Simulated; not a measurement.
# Au in place of Ag at several sites of InAgP2S6(010) slab (80 atoms), part 2 of 3

At which site of InAgP2S6(010) slab (80 atoms) does Au in place of Ag cost least, and what about the site decides it?

Kohn-Sham DFT, PBE, PAW (set soft_1), plane waves.

The cell: 8 In, 8 Ag, 16 P and 48 S. Only the Γ point is sampled, in a cell whose shortest periodic width is 12 Å. 26 of the 80 atoms are held fixed where they were built.

So far. Step 2 (Single point at the start): The r.m.s. force at the start is 0.81 eV/Å. Step 3 (Relaxation): The relaxation converged after 8 steps, 3.62 eV below its start, with a largest force component of 0.033 eV/Å on the free atoms.

**4. Single point at the relaxed geometry**

The electronic structure is read at the final geometry, in a run of its own.

input.yaml

```yaml
crystal:
  lattice:
    - [12.364, 0.0, 0.0]
    - [0.0, 12.957, 0.0]
    - [0.0, 0.0, 23.17475]
  atoms:
    - { symbol: In, position: [0.4867, 0.7501, 0.30946] }
    - { symbol: In, position: [0.47833, 0.24813, 0.30839] }
    - { symbol: Ag, position: [0.23684, 0.75451, 0.38719] }
    - { symbol: Ag, position: [0.49189, 0.24748, 0.46394] }
    - { symbol: P, position: [0.48339, 0.83577, 0.46163] }
    - { symbol: P, position: [0.48797, 0.66247, 0.45898] }
    [... 68 atom lines left out ...]
    - { symbol: S, position: [0.89963, 0.12631, 0.6981] }
    - { symbol: S, position: [0.90239, 0.12324, 0.54861] }
    - { symbol: S, position: [0.63563, 0.10552, 0.6195] }
    - { symbol: S, position: [0.84544, 0.38865, 0.62038] }
    - { symbol: S, position: [0.58027, 0.36667, 0.69872] }
    - { symbol: S, position: [0.57835, 0.37279, 0.54898] }
kpoints:
  mp_grid: { grid: [1, 1, 1] }
hamiltonian:
  xc: pbe
  pseudopotentials: { kind: paw, paw: { folder: soft_1 } }
scf:
  occupations: { method: gaussian, width: 0.05 }
output:
  forces: true
  populations: intrinsic
  dos:
    method: { smearing: { sigma: 0.1 } }
    de: 0.1
    projected: { site_lists: { Ag: [Ag], In: [In], P: [P], S: [S] } }
  eigenvalues: true
  write_density: true
  write_potential: true
  volumetric_format: npy
  elf: true
```

Launch:

```console
$ dft run input.yaml --threads 4 --pin off --max-ram 15872MiB --backend cpu --events-out ev --progress --plain --runs-dir out
```

Numbers of over 12 decimals in the logs are rounded to 6 here.

Log:

```text
[...]
Crystal: 80 atoms, lattice volume = 3712.603 Å³
Basis set: ecut = 420 eV, 72567 PW (Γ), exchange–correlation on 180×180×320 points (8 copies of the dense FFT grid, shifted against one another)
Bands: 392, of which v1, the nominal top of the filled ones, is band 312 counted from 1 (311 counted from 0)
Symmetry: 1 space group operations
[...]
k-points: 1
[...]
SCF iter   1: F=—  HF=-160925.207452 eV  |F-HF|=—  |Δ(HF+E_count)|=         —  Δρ=3.75e-2  dr2=8.54e1  ethr=3.10e-3  ⟨swp⟩=8.0  Hψ=2136  notcnv=0  defer=28
[...]
SCF iter  26: F=-160907.985711 eV  HF=-160907.985711 eV  |F-HF|=6.05e-8  |Δ(HF+E_count)|=   3.14e-8  Δρ=1.06e-6  dr2=7.75e-8  ethr=1.60e-11  ⟨swp⟩=25.0  Hψ=4367  notcnv=0
SCF 1 converged in 26 iterations: F = -160907.985711 eV  dr2 = 7.75e-8
[...]
WARN: The output density's exchange-correlation potential varies sharply where the density is thin. Do not read a vacuum level from v_tot or v_xc, or from such a field of the output density. On a cell that repeats whose density bears no net charge and no dipole along the vacuum's axis use v_es (v_loc + v_h of the components); [...]
SCF converged after 26 iterations
Free energy (F): -160907.985711 eV
[...]
Internal energy: -160907.888210 eV  (E = F + TS)
E sigma→0 (E₀):  -160907.936961 eV
Entropy (-TS):   -0.097501 eV (-1.219 meV/atom)
Fermi energy:    -0.008471 eV
[...]
--- Forces (eV/Å), atoms counted from 1 ---
  atom   1  In     0.12288149    -0.04660287     0.30198246
  atom   2  In     0.35372174     0.24730309     0.73740004
  atom   3  Ag     0.00495307    -0.09801290    -1.17201029
  atom   4  Ag     0.00473778    -0.01239281     0.00242713
  atom   5  P      0.00230262     0.00017195    -0.00000878
  atom   6  P      0.00182562    -0.00242654    -0.00698625
  atom   7  P     -1.09720583    -0.62231822     0.76560996
  atom   8  P      1.81548579     0.59584028    -0.82850365
  atom   9  S      0.27112606     0.63011039     0.40553369
  atom  10  S      0.54283049    -1.57654892     0.23353768
  atom  11  S      0.00232075     0.00339634     0.00032833
  atom  12  S      0.00225263     0.00430982     0.00318117
  atom  13  S      0.14349160    -0.13093499     0.40595509
  atom  14  S     -0.48217834     1.65680156     0.16433080
[...]
atom  79  S      0.00361804    -0.00307448    -0.00151997
  atom  80  S     -0.00008742     0.00761678     0.00183697
  max |Σ_I F_I| component: 9.85e-6 eV/Å
--- Band table (eV) ---
[...]
--- intrinsic populations: 80 sites ---
  site symbol       q [e]
     0     In     12.5705
     1     In     12.5838
     2     Ag     18.3085
[...]
79      S      6.3245
  spilling = -0.000000 (of n_electrons = 624.000000)
```

The job ended after 100 s (4 threads of Arm Neoverse V1, shared host; peak memory 4.3 GiB; 6.5 min of CPU time).

The program notes that the exchange-correlation potential is rough where the density is thin.

The longest force on a free atom is 0.038 eV/Å; the force values below include the held atoms.

The run gave:

- free energy: -160907.9857 eV
- free energy per atom: -2011.3498 eV/atom
- SCF cycles: 26
- r.m.s. force component: 0.3984 eV/Å
- longest force: 2.152 eV/Å
- Fermi energy: -0.008471 eV
- levels partly filled by over 2 per cent: 6

Neighbours are counted within 2.48 Å (S-P), 3.33 Å (S-Ag), 3.23 Å (S-In), 2.42 Å (P-P), the cutoffs taken from the relaxation.

Length of the force by element and coordination:

| element | coordination | atoms | mean length of the force (eV/Å) | spread | least | most |
| --- | --- | --- | --- | --- | --- | --- |
| Ag | all | 8 | 0.308 | 0.504 | 0.0067 | 1.19 |
| Ag | 4 | 2 | 0.0251 | 0.0013 | 0.0238 | 0.0264 |
| Ag | 6 | 6 | 0.403 | 0.550 | 0.0067 | 1.19 |
| In | all | 8 | 0.249 | 0.285 | 0.0072 | 0.854 |
| In | 4 | 4 | 0.486 | 0.224 | 0.286 | 0.854 |
| In | 6 | 4 | 0.0115 | 0.0026 | 0.0072 | 0.0143 |
| P | all | 16 | 0.423 | 0.755 | 0.0023 | 2.15 |
| P | 3 | 4 | 0.0193 | 0.0059 | 0.0135 | 0.0261 |
| P | 4 | 12 | 0.558 | 0.829 | 0.0023 | 2.15 |
| S | all | 48 | 0.354 | 0.580 | 0.0033 | 1.99 |
| S | 2 | 16 | 0.612 | 0.725 | 0.005 | 1.99 |
| S | 3 | 32 | 0.226 | 0.439 | 0.0033 | 1.57 |

Intrinsic-atomic-orbital charges by element and coordination:

| element | coordination | atoms | mean charge (e) | spread | least | most |
| --- | --- | --- | --- | --- | --- | --- |
| Ag | all | 8 | 0.616 | 0.0568 | 0.543 | 0.692 |
| Ag | 4 | 2 | 0.583 | 0.0021 | 0.581 | 0.586 |
| Ag | 6 | 6 | 0.627 | 0.0618 | 0.543 | 0.692 |
| In | all | 8 | 0.349 | 0.0741 | 0.263 | 0.441 |
| In | 4 | 4 | 0.421 | 0.0156 | 0.399 | 0.441 |
| In | 6 | 4 | 0.276 | 0.0131 | 0.263 | 0.29 |
| P | all | 16 | 0.537 | 0.147 | 0.278 | 0.642 |
| P | 3 | 4 | 0.283 | 0.0035 | 0.278 | 0.288 |
| P | 4 | 12 | 0.622 | 0.0112 | 0.607 | 0.642 |
| S | all | 48 | -0.34 | 0.0468 | -0.432 | -0.280 |
| S | 2 | 16 | -0.368 | 0.0626 | -0.432 | -0.290 |
| S | 3 | 32 | -0.326 | 0.0272 | -0.382 | -0.280 |

Density of states as counts of states in windows of 1 eV (from the Fermi level), total and the larger projections:

| from (eV) | to (eV) | total | S p | Ag d | P p | S s | In p |
| --- | --- | --- | --- | --- | --- | --- | --- |
| -10 | -9 | 13.4 | 1.5 | 0.1 | 2.2 | 5.8 | 0.2 |
| -9 | -8 | 6.5 | 2.0 | 0.1 | 0.2 | 2.3 | 0.3 |
| -8 | -7 | 11.6 | 3.7 | 0.3 | 0.8 | 3.3 | 0.3 |
| -7 | -6 | 12.6 | 5.4 | 0.2 | 3.9 | 0.2 | 0.1 |
| -6 | -5 | 41.4 | 20.2 | 3.0 | 11.1 | 3.6 | 1.1 |
| -5 | -4 | 41.1 | 18.6 | 10.5 | 5.8 | 2.4 | 0.9 |
| -4 | -3 | 77.0 | 25.8 | 41.2 | 3.7 | 2.1 | 1.3 |
| -3 | -2 | 66.2 | 42.4 | 13.7 | 3.3 | 1.7 | 2.1 |
| -2 | -1 | 62.5 | 51.1 | 4.0 | 2.4 | 0.7 | 1.5 |
| -1 | 0 | 47.5 | 37.1 | 4.4 | 2.8 | 0.4 | 0.6 |
| 0 | 1 | 14.3 | 9.3 | 1.2 | 0.9 | 0.2 | 0.7 |
| 1 | 2 | 8.2 | 3.9 | 0.0 | 0.3 | 0.3 | 0.4 |
| 2 | 3 | 24.4 | 9.7 | 0.1 | 3.7 | 1.2 | 2.2 |
| 3 | 4 | 50.4 | 16.3 | 0.2 | 13.7 | 2.2 | 4.1 |
| 4 | 5 | 50.4 | 12.6 | 0.1 | 10.3 | 2.2 | 8.6 |

Between -26 and -10 eV lie 178 more states.

The stored curve holds about 558 of the 624 electrons; the rest, give or take the few that broadening carries across the Fermi level, lie in deeper levels below its range.

The levels nearest the highest filled one (over half full), pooled over k-points and spins:

| level less the highest filled one (eV) | occupation |
| --- | --- |
| -0.182 | 2 |
| -0.119 | 2.00 |
| -0.0994 | 2.00 |
| -0.0544 | 1.88 |
| -0.0505 | 1.85 |
| 0 | 1.01 |
| 0.0057 | 0.883 |
| 0.0363 | 0.311 |
| 0.0645 | 0.07 |
| 0.177 | 0 |
| 0.449 | 0 |
| 0.728 | 0 |

Planar average of the electrostatic potential energy along the normal, with the Fermi level as zero, after a running mean with a triangular window 4 Å wide at its base:

| height (Å) | potential energy (eV) |
| --- | --- |
| 0.0 | 5.50 |
| 0.7 | 5.46 |
| 1.3 | 5.43 |
| 2.0 | 5.39 |
| 2.6 | 5.36 |
| 3.3 | 5.31 |
| 3.9 | 5.25 |
| 4.6 | 4.96 |
| 5.2 | 4.17 |
| 5.9 | 2.40 |
| 6.5 | 0.64 |
| 7.2 | -1.43 |
| 8.0 | -2.47 |
| 8.5 | -2.90 |
| 9.3 | -3.05 |
| 9.8 | -2.92 |
| 10.6 | -2.88 |
| 11.2 | -2.61 |
| 11.9 | -2.34 |
| 12.5 | -2.41 |
| 13.2 | -2.52 |
| 13.8 | -2.71 |
| 14.5 | -2.93 |
| 15.1 | -2.67 |
| 15.8 | -1.90 |
| 16.5 | -0.01 |
| 17.1 | 1.99 |
| 17.8 | 4.11 |
| 18.4 | 5.21 |
| 19.1 | 5.65 |
| 19.7 | 5.68 |
| 20.4 | 5.65 |
| 21.0 | 5.62 |
| 21.7 | 5.58 |
| 22.3 | 5.55 |
| 23.0 | 5.51 |

Valence density in the cb plane at fractional x = 0.237, with atoms of Ag and P and In within 0.2 Å of it. It is the smooth field of the valence electrons, not physical close to the nuclei.

Values in units of 1e0 e/Å³, 13 rows by 16 columns, each cell a mean:
```
0.1 0.0 0.0 0.1 0.1 0.0 0.1 0.3 0.1 0.1 0.0 0.0 0.0 0.0 0.0 0.0
0.3 0.1 0.1 0.3 0.2 0.1 0.4 0.8 0.6 0.5 0.1 0.0 0.0 0.0 0.0 0.0
0.2 3.1 4.0 0.2 0.2 2.3 0.9 0.3 0.5 0.6 0.1 0.0 0.0 0.0 0.0 0.0
0.1 4.6 5.9 0.2 0.3 5.0 1.8 0.2 0.4 0.6 0.1 0.0 0.0 0.0 0.0 0.0
0.3 0.2 0.2 0.3 0.2 0.2 0.4 0.7 0.7 0.6 0.2 0.0 0.0 0.0 0.0 0.0
0.2 0.0 0.0 0.1 0.1 0.0 0.2 0.6 0.3 0.2 0.0 0.0 0.0 0.0 0.0 0.0
0.1 0.0 0.0 0.1 0.0 0.0 0.0 0.1 0.0 0.0 0.0 0.0 0.0 0.0 0.0 0.0
0.3 0.3 0.3 0.4 0.2 0.0 0.1 0.1 0.0 0.0 0.0 0.0 0.0 0.0 0.0 0.0
0.4 0.5 0.5 0.5 0.3 0.3 0.2 0.1 0.4 0.3 0.0 0.0 0.0 0.0 0.0 0.0
0.1 0.5 0.6 0.1 0.3 5.4 2.0 0.3 8.7 5.0 0.1 0.0 0.0 0.0 0.0 0.0
0.3 0.5 0.6 0.4 0.3 1.7 0.7 0.2 2.2 1.3 0.0 0.0 0.0 0.0 0.0 0.0
0.5 0.5 0.5 0.6 0.3 0.1 0.1 0.1 0.1 0.0 0.0 0.0 0.0 0.0 0.0 0.0
0.1 0.1 0.1 0.1 0.1 0.0 0.0 0.1 0.0 0.0 0.0 0.0 0.0 0.0 0.0 0.0
```
Columns run along c (16.0 Å, from fractional 0.31 to 1.00 of the cell), rows up along b (13.0 Å). Atoms in or near the plane, at fractional coordinates: Ag at (0.39, 0.75), P at (0.39, 0.17), P at (0.39, 0.34), In at (0.55, 0.75), In at (0.55, 0.25), Ag at (0.68, 0.25), P at (0.70, 0.83), P at (0.70, 0.66).

ELF in the cb plane at fractional x = 0.237, with atoms of Ag and P and In within 0.2 Å of it. It is the smooth field of the valence electrons, not physical close to the nuclei.

Values, 13 rows by 16 columns, each cell a mean:
```
0.00 0.00 0.00 0.00 0.03 0.18 0.38 0.31 0.06 0.04 0.28 0.22 0.02 0.41 0.70 0.31
0.00 0.00 0.00 0.01 0.09 0.52 0.84 0.69 0.18 0.14 0.61 0.52 0.10 0.59 0.81 0.70
0.00 0.00 0.00 0.00 0.02 0.19 0.45 0.35 0.34 0.39 0.28 0.27 0.16 0.26 0.45 0.57
0.00 0.00 0.00 0.00 0.01 0.07 0.22 0.20 0.40 0.47 0.19 0.20 0.11 0.18 0.22 0.54
0.00 0.00 0.00 0.00 0.08 0.48 0.81 0.66 0.18 0.16 0.58 0.46 0.15 0.49 0.74 0.67
0.00 0.00 0.00 0.00 0.06 0.32 0.61 0.50 0.10 0.07 0.47 0.33 0.04 0.59 0.85 0.53
0.00 0.00 0.00 0.00 0.00 0.01 0.09 0.13 0.04 0.04 0.17 0.15 0.01 0.10 0.23 0.07
0.00 0.00 0.00 0.00 0.01 0.20 0.72 0.64 0.41 0.46 0.70 0.71 0.07 0.07 0.25 0.09
0.00 0.00 0.00 0.00 0.01 0.25 0.75 0.68 0.49 0.34 0.68 0.58 0.17 0.16 0.22 0.18
0.00 0.00 0.00 0.00 0.00 0.02 0.11 0.14 0.63 0.76 0.18 0.19 0.09 0.16 0.16 0.50
0.00 0.00 0.00 0.00 0.00 0.13 0.55 0.59 0.49 0.47 0.57 0.48 0.17 0.18 0.20 0.29
0.00 0.00 0.00 0.00 0.01 0.25 0.80 0.73 0.52 0.53 0.76 0.75 0.11 0.15 0.40 0.15
0.00 0.00 0.00 0.00 0.00 0.02 0.22 0.31 0.11 0.10 0.38 0.33 0.02 0.05 0.14 0.05
```
Columns run along c (16.0 Å, from fractional 0.00 to 0.69 of the cell), rows up along b (13.0 Å). Atoms in or near the plane, at fractional coordinates: Ag at (0.39, 0.75), P at (0.39, 0.17), P at (0.39, 0.34), In at (0.55, 0.75), In at (0.55, 0.25), Ag at (0.68, 0.25).

6 levels are partly filled, by over 2 % (at Γ alone): at this level the cell shows no clear gap. Levels of broken or missing bonds inside a gap of the host would look the same. Mean intrinsic-atomic-orbital charges: Ag +0.62, In +0.35, P +0.54, S -0.34 e. Within 0.4 eV of the Fermi level the largest share is S p (76 % of the projected weight). The potential slopes across the vacuum by 0.054 eV/Å: the slab bears a dipole, and with periodic images along the normal there is no flat vacuum level to read.

**5. Au on a site of Ag, site Ag64**

The site has 4 bonded neighbours (S4) at 2.61 Å on average, by cutoffs that count no bonds between two metal atoms or like ions. The change is made in the relaxed cell and the free atoms are relaxed again.

input.yaml

```yaml
crystal:
  lattice:
    - [12.364, 0.0, 0.0]
    - [0.0, 12.957, 0.0]
    - [0.0, 0.0, 23.17475]
  atoms:
    [... atom lines 1 to 60 left out ...]
    - { symbol: In, position: [0.73605, 0.74303, 0.54756] }
    - { symbol: In, position: [0.74026, 0.24785, 0.54608] }
    - { symbol: Ag, position: [0.98577, 0.74607, 0.61448] }
    - { symbol: Au, position: [0.73995, 0.24683, 0.68379] }
    - { symbol: P, position: [0.72082, 0.83108, 0.69599] }
    - { symbol: P, position: [0.75104, 0.6573, 0.69635] }
    - { symbol: P, position: [0.98016, 0.16085, 0.6253] }
    [... atom lines 68 to 80 left out ...]
kpoints:
  mp_grid: { grid: [1, 1, 1] }
hamiltonian:
  xc: pbe
  pseudopotentials: { kind: paw, paw: { folder: soft_1 } }
scf:
  occupations: { method: gaussian, width: 0.05 }
output:
  forces: true
  eigenvalues: true
relax:
  f_tol: 0.05
  max_steps: 90
  constraints:
    - { sites: [0, 1, 2, 6, 7, 8, 9, 12, 13, 15, 16, 17, 19, 40, 41, 42, 46, 47, 48, 49, 52, 53, 55, 56, 57, 59], fix: xyz }
```

Log:

```text
[...]
Crystal: 80 atoms, lattice volume = 3712.603 Å³
Basis set: ecut = 420 eV, 72567 PW (Γ), exchange–correlation on 180×180×320 points (8 copies of the dense FFT grid, shifted against one another)
Bands: 392, of which v1, the nominal top of the filled ones, is band 312 counted from 1 (311 counted from 0)
Symmetry: 1 space group operations
[...]
k-points: 1
[...]
SCF iter   1: F=—  HF=-166485.745366 eV  |F-HF|=—  |Δ(HF+E_count)|=         —  Δρ=3.71e-2  dr2=8.58e1  ethr=3.10e-3  ⟨swp⟩=9.0  Hψ=2275  notcnv=0  defer=17
[...]
SCF iter  18: F=—  HF=-166468.223046 eV  |F-HF|=—  |Δ(HF+E_count)|=   1.31e-5  Δρ=3.52e-5  dr2=7.86e-5  ethr=3.34e-8  ⟨swp⟩=2.0  Hψ=515  notcnv=0  defer=68
SCF iter  19: F=-166468.223039 eV  HF=-166468.223054 eV  |F-HF|=1.49e-5  |Δ(HF+E_count)|=   8.58e-6  Δρ=2.31e-5  dr2=3.82e-5  ethr=1.00e-8  ⟨swp⟩=18.0  Hψ=2412  notcnv=0
SCF 1 converged in 19 iterations: F = -166468.223039 eV  dr2 = 3.82e-5
[...]
relax step   1: F+E_penalty+E_count = -166468.22303943 eV  Δ(F+E_penalty+E_count) = +0.000e0 eV  max|allowed force component| = 5.954e-1 eV/Å  Δτ_max = 0.0000 Å  (19 SCF iters, dr2 threshold 6.25e-5 eV, accepted)
[...]
relax step   2: F+E_penalty+E_count = -166468.33912033 eV  Δ(F+E_penalty+E_count) = -1.161e-1 eV  max|allowed force component| = 2.879e-1 eV/Å  Δτ_max = 0.1188 Å  (13 SCF iters, dr2 threshold 2.22e-5 eV, accepted)
[...]
relax step   3: F+E_penalty+E_count = -166468.36639687 eV  Δ(F+E_penalty+E_count) = -2.728e-2 eV  max|allowed force component| = 1.240e-1 eV/Å  Δτ_max = 0.0602 Å  (13 SCF iters, dr2 threshold 5.18e-6 eV, accepted)
relax step   4: F+E_penalty+E_count = -166468.38110454 eV  Δ(F+E_penalty+E_count) = -1.471e-2 eV  max|allowed force component| = 8.426e-2 eV/Å  Δτ_max = 0.0296 Å  (13 SCF iters, dr2 threshold 2.85e-6 eV, accepted)
relax step   5: F+E_penalty+E_count = -166468.39232153 eV  Δ(F+E_penalty+E_count) = -1.122e-2 eV  max|allowed force component| = 8.241e-2 eV/Å  Δτ_max = 0.0326 Å  (18 SCF iters, accepted)
relax step   6: F+E_penalty+E_count = -166468.41055140 eV  Δ(F+E_penalty+E_count) = -1.823e-2 eV  max|allowed force component| = 8.356e-2 eV/Å  Δτ_max = 0.0888 Å  (16 SCF iters, dr2 threshold 3.14e-6 eV, accepted)
relax step   7: F+E_penalty+E_count = -166468.41889381 eV  Δ(F+E_penalty+E_count) = -8.342e-3 eV  max|allowed force component| = 7.292e-2 eV/Å  Δτ_max = 0.0633 Å  (12 SCF iters, dr2 threshold 6.68e-6 eV, accepted)
relax step   8: F+E_penalty+E_count = -166468.42284632 eV  Δ(F+E_penalty+E_count) = -3.953e-3 eV  max|allowed force component| = 3.924e-2 eV/Å  Δτ_max = 0.0434 Å  (11 SCF iters, dr2 threshold 4.05e-6 eV, accepted)
[...]
relax step   9: F+E_penalty+E_count = -166468.42284905 eV  Δ(F+E_penalty+E_count) = -2.733e-6 eV  max|allowed force component| = 3.925e-2 eV/Å  Δτ_max = 0.0000 Å  (6 SCF iters, accepted)
SCF converged after 6 iterations
Free energy (F): -166468.422849 eV
[...]
Internal energy: -166468.336080 eV  (E = F + TS)
E sigma→0 (E₀):  -166468.379465 eV
Entropy (-TS):   -0.086769 eV (-1.085 meV/atom)
Fermi energy:    0.106790 eV
[...]
Σ components = -166468.422849   (vs F -166468.422849, Δ=0.00e0)
--- Forces (eV/Å), atoms counted from 1 ---
  atom   1  In     0.13286642    -0.04309739     0.25015793
  atom   2  In     0.39054893     0.25798016     0.50768251
  atom   3  Ag     0.00110333    -0.09456864    -1.13714020
  atom   4  Ag     0.00409269     0.00508490    -0.00613128
[...]
atom  80  S      0.00010744    -0.00414164     0.01072032
  max |Σ_I F_I| component: 1.29e-5 eV/Å
--- Band table (eV) ---
[...]
--- Relaxed structure (9 steps of the walk, 9 accepted, 0 SCFs on fresh bases) ---
  F+E_penalty+E_count = -166468.42284905 eV   max|allowed force component| = 3.925e-2 eV/Å
  atoms:
    - { symbol: In, position: [0.4867, 0.750100, 0.30946] }
    - { symbol: In, position: [0.47833, 0.248130, 0.308390] }
    - { symbol: Ag, position: [0.23684, 0.754510, 0.387190] }
    - { symbol: Ag, position: [0.483829, 0.241619, 0.460065] }
[...]
- { symbol: S, position: [0.574321, 0.362884, 0.544341] }
```

It took 8.4 min on 4 threads; peak memory 4.5 GiB.

The relaxation converged after 9 steps, 0.200 eV below its start, with a largest force component of 0.039 eV/Å on the free atoms.

Local excerpt of 10 atoms (numbers count through the whole input) about the Au atom, after relaxation; x, y, z are measured from there.

| atom | x | y | z | distance (Å) | bonds | Fx | Fy | Fz (eV/Å) |
| --- | --- | --- | --- | --- | --- | --- | --- | --- |
| Au64 | 0.00 | 0.00 | 0.00 | 0.00 | 4 | -0.01 | 0.00 | 0.02 |
| S79 | -1.81 | 1.56 | 0.48 | 2.43 | 2 | 0.00 | 0.00 | 0.01 |
| S75 | 1.80 | -1.58 | 0.46 | 2.44 | 2 | -0.01 | 0.00 | 0.01 |
| S78 | 1.35 | 1.89 | -0.88 | 2.48 | 2 | 0.01 | -0.02 | 0.00 |
| S77 | -1.34 | -1.87 | -0.92 | 2.48 | 2 | 0.01 | 0.00 | 0.00 |
| In62 | -0.02 | 0.02 | -3.07 | 3.07 | 4 | 0.00 | 0.00 | -0.03 |
| P67 | 2.98 | -1.07 | -1.13 | 3.36 | 4 | 0.00 | 0.03 | -0.01 |
| P28 | -2.99 | 1.08 | -1.12 | 3.37 | 4 | -0.02 | -0.04 | -0.01 |
| P68 | 3.28 | 1.14 | -0.85 | 3.58 | 4 | 0.01 | -0.01 | -0.03 |
| P27 | -3.28 | -1.14 | -0.88 | 3.59 | 4 | -0.01 | 0.01 | -0.04 |

The column of bonds counts only the pairs S-P within 2.48 Å, S-In within 3.02 Å, S-Ag within 3.33 Å, S-Au within 2.88 Å, P-P within 2.42 Å; other neighbours, such as metal atoms beside each other in a compound, aren't counted, and periodic images can show an atom twice.

Atoms held fixed keep their forces.

The largest move is 0.32 Å, by Au64.

(Part 2 of 3 ends here.)

[Logs are printed without paths, hosts, clocks, repeated set-up lines and the standing remarks that a program may print on its own settings, such as how far it seeks lower states.]

[Hosts, paths, dates, database ids (printed as entryN), source tags and the programs' standing remarks are cut or masked in the printed files.]
